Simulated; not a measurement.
# V_O in ZnO (P6_3mc), charge +2, part 2 of 2

Aim: the structure, spin and electronic states of V_O in ZnO (P6_3mc) with charge +2. The model is a cell of 32 host atoms with 1 O taken out.

Plane-wave PAW DFT, r2SCAN; relaxation and single points of a defect supercell at fixed charge in a uniform background.

So far: The structure; Relaxation, r2SCAN.

## 3. Levels and charges at this geometry

Level of this step: plane-wave PAW DFT, r2SCAN; single point of a charged defect supercell on the structure relaxed with r2SCAN; PAW set soft_1.

The relaxed structure is kept and the sampling changed to a 2×2×2 shifted mesh. This run also reports how far each state near the gap is spread.

The sampling is now a 2×2×2 shifted mesh.

qp2.point/input.yaml

```yaml
crystal:
  checkpoint: "../qp2.relax.run"
  host: checkpoint
total_charge: 2
basis:
  ecutwfc: 500
  xc_grid: 2
hamiltonian:
  xc: r2scan
  pseudopotentials: { kind: paw, paw: { folder: soft_1 } }
kpoints:
  mp_grid: { grid: [2, 2, 2], shift: [0.5, 0.5, 0.5] }
scf:
  occupations: { method: fermi_dirac, width: 0.01 }
  max_iter: 60
output:
  forces: true
  eigenvalues: true
  charged_corrections:
    epsilon: [5.3, 5.3, 5.34]
    static_epsilon: [10.07, 10.07, 10.93]
    defect_position: [0.333333, 0.666667, 0.439946]
  eigenstates: { localisation: true }
  populations: true
  band_densities: [{ bands: [v1, v1] }, { bands: [c1, c1] }]
  write_density: true
  write_potential: true
  volumetric_format: npy
  elf: true
checkpoint:
  read: "../qp2.relax.run"
  write: "../qp2.point.run"
  compress: false
  write_wavefunctions: false
  write_every: 100000
```

The run is started by

```sh
$ dft run input.yaml --threads 4 --pin off --max-ram 7536MiB --backend cpu --events-out ev --progress --plain --runs-dir out
```

Numbers of over 12 decimals in the logs are rounded to 6 here.

What it wrote:

```text
[...]
crystal.checkpoint: the structure is that of <dir>, a `relax` run, at its step 7: its result, under r2scan at a charge of 2 e; 31 atoms read, 0 with a starting moment; crystal.structure_sha256 for this input is
[...]
Crystal: 31 atoms, lattice volume = 377.888 Å³
Basis set: ecut = 500 eV, 9573 PW (Γ), exchange–correlation on 96×96×160 points (8 copies of the dense FFT grid, shifted against one another)
Bands: 171, of which v1, the nominal top of the filled ones, is band 140 counted from 1 (139 counted from 0)
Symmetry: 1 space group operations
[...]
k-points: 4 of 8 (time reversal used)
[...]
Stability of the state it starts from, as read at its close in the unpolarized treatment: not read negative (Ritz values of 1 − χ₀K, real part plus size of imaginary part, from 0.98 to 1.1, by its mixing steps under no symmetry)
[...]
SCF iter  10: F=-61764.083654 eV  HF=-61764.083654 eV  |F-HF|=2.82e-9  |Δ(HF+E_count)|=   5.32e-8  Δρ=1.78e-6  dr2=1.02e-8  dr2_τ=1.54e-10  ethr=3.57e-11  ⟨swp⟩=8.0  Hψ=4496  notcnv=0
SCF 1 converged in 10 iterations: F = -61764.083654 eV  dr2 = 1.02e-8
[...]
SCF converged after 10 iterations
Free energy (F): -61764.083654 eV
[...]
Internal energy: -61764.083654 eV  (E = F + TS)
E sigma→0 (E₀):  -61764.083654 eV
Fermi energy:    7.478927 eV
[...]
--- Forces (eV/Å), atoms counted from 1 ---
  atom   1  Zn    -0.07646992     0.03262583     0.08563841
  atom   2  Zn     0.06851248    -0.01729375     0.06649226
  [... 1 atom left out ...]
  atom   4  O      0.06052169     0.01965852    -0.09882365
  [... 1 atom left out ...]
  atom   6  Zn     0.01897267     0.03889377    -0.01128271
  [... 1 atom left out ...]
  atom   8  O      0.02459067    -0.02816524     0.00167571
  atom   9  Zn    -0.03775803     0.02688878     0.04814972
  [... 1 atom left out ...]
  atom  11  O      0.00983538    -0.01732769    -0.06064652
  [... 1 atom left out ...]
  atom  13  Zn     0.07162606    -0.03826956    -0.00447379
  [... 1 atom left out ...]
  atom  15  O      0.03277812    -0.01851020     0.00174098
  [... 11 atoms left out ...]
  atom  27  O      0.01091836    -0.05592460    -0.09905111
  [... 1 atom left out ...]
  atom  29  Zn    -0.01822477    -0.03836784    -0.01162720
  [... 1 atom left out ...]
  atom  31  O      0.03326912    -0.01533073     0.00212885
  max |Σ_I F_I| component: 5.01e-3 eV/Å
[...]
F Makov-Payne    = n/a  (the rows are of the electrons' constant alone; dft place-levels tells what screens the charge)
[...]
--- Band table (eV) ---
[...]
[... further k-points left out ...]
--- Löwdin populations: 31 sites ---
  site symbol       q [e]
     0     Zn     10.4908
     1     Zn     10.5094
  [... 1 atom left out ...]
     3      O      7.2838
  [... 1 atom left out ...]
     5     Zn     10.5716
  [... 1 atom left out ...]
     7      O      7.2751
     8     Zn     10.5491
  [... 1 atom left out ...]
    10      O      7.2849
  [... 1 atom left out ...]
    12     Zn     10.5711
  [... 1 atom left out ...]
    14      O      7.2752
  [... 11 atoms left out ...]
    26      O      7.2841
  [... 1 atom left out ...]
    28     Zn     10.5716
  [... 1 atom left out ...]
    30      O      7.2751
  spilling = 0.008850 (of n_electrons = 280.000000)
--- Band densities, each state counted as filled ---
  window                                       electrons  max residual (eV)  cut levels
  bands: [v1, v1]                               2.000000             3.2e-9           0
  bands: [c1, c1]                               2.000000             3.3e-4           0
```

It took 39 s on 4 threads of Arm Neoverse V1, shared host; peak memory 1.9 GiB; 2.5 min of CPU time.

Reading the cycles: dr2 is the Hartree energy of the density residual (eV), the measure of convergence; HF is the Harris–Foulkes estimate of the energy, which meets the free energy F at convergence.

Under r2SCAN at a 2×2×2 shifted mesh the largest force component on this structure is 0.10 eV/Å.

From eigenstates.tsv, first k-point; energies on the run's zero. The participation number counts the atoms that a state is spread over, of 31; bands count from 0.

```csv
spin,band,energy (eV),occupation,participation,largest share on,share
both,134,5.935,2.00,24.4,O11,0.08
both,135,5.990,2.00,19.5,O30,0.10
both,136,6.040,2.00,21.0,O19,0.09
both,137,6.059,2.00,23.8,O7,0.08
both,138,6.306,2.00,22.2,O19,0.10
both,139,6.418,2.00,18.0,O22,0.11
both,140,8.917,0.00,10.4,Zn13,0.17
both,141,10.219,0.00,16.6,Zn29,0.14
both,142,10.821,0.00,27.6,Zn6,0.06
both,143,11.073,0.00,13.7,Zn13,0.18
both,144,11.794,0.00,15.4,Zn29,0.17
```

Under r2SCAN at the first k-point of a 2×2×2 shifted mesh, the highest filled state is spread over 18 of 31 atoms, and the lowest empty one, 2.50 eV above it, is spread over 10 of 31 atoms.

Valence electrons by atom (Löwdin), nearest atoms first, with the excess over far atoms of the same element, which can also hold differences between inequivalent host sites (the log counts sites from 0):

```csv
atom,distance from the centre (Å),electrons,excess
Zn6,2.23,10.572,0.068
Zn29,2.24,10.572,0.068
Zn13,2.26,10.571,0.068
Zn9,2.45,10.549,0.046
O11,3.19,7.285,-0.007
O15,3.19,7.275,-0.016
O8,3.19,7.275,-0.016
O27,3.20,7.284,-0.008
```

Smooth density of the highest filled band in the ac plane at fractional y = 0.667, through the centre, with atoms of Zn and O within 0.45 Å of it.

Values in Å⁻³, 13 rows by 16 columns, each cell a mean:
```
0.00 0.00 0.00 0.02 0.09 0.11 0.08 0.02 0.00 0.00 0.00 0.02 0.10 0.14 0.10 0.02
0.00 0.00 0.00 0.00 0.01 0.00 0.01 0.01 0.00 0.00 0.00 0.01 0.01 0.01 0.02 0.01
0.00 0.00 0.00 0.00 0.00 0.02 0.01 0.00 0.00 0.00 0.00 0.00 0.01 0.03 0.01 0.00
0.00 0.00 0.00 0.00 0.01 0.03 0.01 0.00 0.00 0.00 0.00 0.00 0.01 0.05 0.02 0.00
0.00 0.00 0.00 0.00 0.00 0.00 0.00 0.00 0.00 0.00 0.00 0.00 0.00 0.00 0.00 0.00
0.00 0.00 0.00 0.00 0.00 0.00 0.00 0.00 0.00 0.00 0.00 0.00 0.00 0.00 0.00 0.00
0.00 0.00 0.00 0.00 0.00 0.00 0.00 0.00 0.00 0.00 0.00 0.00 0.00 0.00 0.00 0.00
0.00 0.00 0.00 0.00 0.00 0.00 0.00 0.00 0.00 0.00 0.00 0.00 0.00 0.00 0.00 0.00
0.00 0.00 0.00 0.00 0.00 0.00 0.00 0.00 0.00 0.00 0.00 0.00 0.00 0.00 0.00 0.00
0.00 0.00 0.00 0.00 0.01 0.01 0.01 0.00 0.00 0.00 0.00 0.00 0.03 0.12 0.05 0.00
0.01 0.01 0.00 0.00 0.02 0.08 0.04 0.00 0.00 0.01 0.01 0.00 0.00 0.01 0.01 0.00
0.00 0.00 0.00 0.00 0.00 0.00 0.00 0.00 0.00 0.00 0.00 0.00 0.00 0.00 0.00 0.00
0.00 0.00 0.00 0.00 0.00 0.00 0.00 0.00 0.00 0.00 0.00 0.00 0.00 0.00 0.00 0.00
```
Columns run along a (6.5 Å), rows up along c (10.4 Å). Atoms in or near the plane, at fractional coordinates: Zn at (0.33, 0.20), Zn at (0.34, 0.76), O at (0.33, 0.95), Zn at (0.83, 0.24), O at (0.83, 0.44), Zn at (0.83, 0.75), O at (0.83, 0.94).

Smooth density of the lowest empty band in the ac plane at fractional y = 0.667, through the centre, with atoms of Zn and O within 0.45 Å of it.

Ten steps, logarithmic in the rise over the least value, from '0' (0.02 × 1e-2 Å⁻³) to '9' (9.83 × 1e-2 Å⁻³), each cell a mean:
```
000024541000036641
000035641000046752
000013320000025530
111000000111001110
221110111111212322
211113421111215631
110001100001114521
011002210010012321
000134442100011211
334566665543211112
567777777766420013
578888888876423433
578888888876469984
567888888876479995
456778887765345453
345667776654220012
223456655432211112
001334543200013421
000137952000003410
000016840000000000
000003410000000000
110000100011100001
111000000011101101
111002210011013320
```
Columns run along a (6.5 Å), rows up along c (10.4 Å). Atoms in or near the plane, at fractional coordinates: Zn at (0.33, 0.20), Zn at (0.34, 0.76), O at (0.33, 0.95), Zn at (0.83, 0.24), O at (0.83, 0.44), Zn at (0.83, 0.75), O at (0.83, 0.94).

Valence density in the ac plane at fractional y = 0.667, through the centre, with atoms of Zn and O within 0.45 Å of it. It is the smooth field of the valence electrons, not physical close to the nuclei.

Ten steps, logarithmic in the rise over the least value, from '_' (0 e/Å³) to '@' (34 e/Å³), each cell a mean:
```
........--++**==::........--++**==::
..____..--++**==::..____..--****++::
________::--==--..______..::====--..
________..::::..__________..::::..__
________::++**==..________::==++==..
..____..--%%@@##::..____..--%%@@##::
........::**##++::........--**##++::
..........::::..............::::....
__..________________..______________
____________________________________
____________________________________
..______________________....::--::..
..______________________..--++++==::
________________________..--****++::
__________________________::====--..
__________________________....::..__
__________....____________..====--..
..______..==++--..______..--%%@@**::
........--%%@@**::........--##%%**::
........--##%%++::..........::--::..
________..::--::..__________________
____________________________________
__________....______________________
..........----::............::--::..
```
Columns run along a (6.5 Å), rows up along c (10.4 Å). Atoms in or near the plane, at fractional coordinates: Zn at (0.33, 0.20), Zn at (0.34, 0.76), O at (0.33, 0.95), Zn at (0.83, 0.24), O at (0.83, 0.44), Zn at (0.83, 0.75), O at (0.83, 0.94).

From the caveats of place-levels on the r2SCAN run of this state at a 2×2×2 shifted mesh, each cut to its opening words:

- charge +2: it parts from the run at its places by a charge that spreads by about 1.2 Å along one vector (1 Å or more is wide), by its potential at epsilon [5.3, 5.3, [...]
- charge +2: its alignment with the host at atomic sites is doubtful: the mean over the far sites moves by +0.1600 eV from their farther parts to their nearer, more than [...]
- charge +2: its displacements don't fall off away from the defect: farther atoms stand 0.045 Å off the host's places

## 4. Results

```yaml
charge: +2
total_moment: none, the run has no spin polarisation
energy_gained_in_the_first_finished_relaxation_of_this_state_as_set_up: 1.84 eV, from the randomly displaced start
largest_displacement_from_the_ideal_sites: 0.47 Å
atoms_nearest_to_the_centre: Zn 2.23, Zn 2.24, Zn 2.26, Zn 2.45, O 3.19, O 3.19, O 3.19, O 3.20, O 3.20, O 3.20, O 3.23, O 3.23, O 3.23 Å
highest_filled_state_at_the_first_k_point: spread over 18 of 31 atoms
lowest_empty_state_at_the_first_k_point: 2.50 eV above it, spread over 10 of 31 atoms
```

**Reading.** At charge +2 the cell relaxes by 1.84 eV from its start (a figure that depends in part on that start) in its first finished relaxation; after the last one (r2SCAN) atoms stand up to 0.47 Å from the ideal sites; at the first k-point the highest filled state is spread over 18 of 31 atoms and the lowest empty one lies 2.50 eV above it. place-levels (r2SCAN) holds charge +2 at 0 μB, and puts (+2/+1) at 0.57 eV (no change of the lowest state) above the valence top, with a gap of 1.23 eV. The energy fell by 1.842 eV from the randomly displaced start; against the sites as typed, Zn9 ends farthest off, by 0.47 Å, once the mean shift is taken out. Against a neutral run at the same places, place-levels reads the difference in charge as wide (1.16 Å where it is widest against the cell, wide from 0.97 Å); the carrier so read can be that of either run. What this leaves open: the images are only 6.5 Å apart; r2SCAN makes the gap too small and tends to spread out bound carriers.

[Logs are printed without paths, hosts, clocks, repeated set-up lines and the standing remarks that a program may print on its own settings, such as how far it seeks lower states.]

[Hosts, paths, dates, database ids (printed as entryN), source tags and the programs' standing remarks are cut or masked in the printed files.]

[A defect's name tells the site on which it was built; relaxed atoms can leave that site.]

[For some hosts the program warned that the k-mesh of the response run may be too coarse for force constants and the static dielectric constant; such warnings are not shown here.]
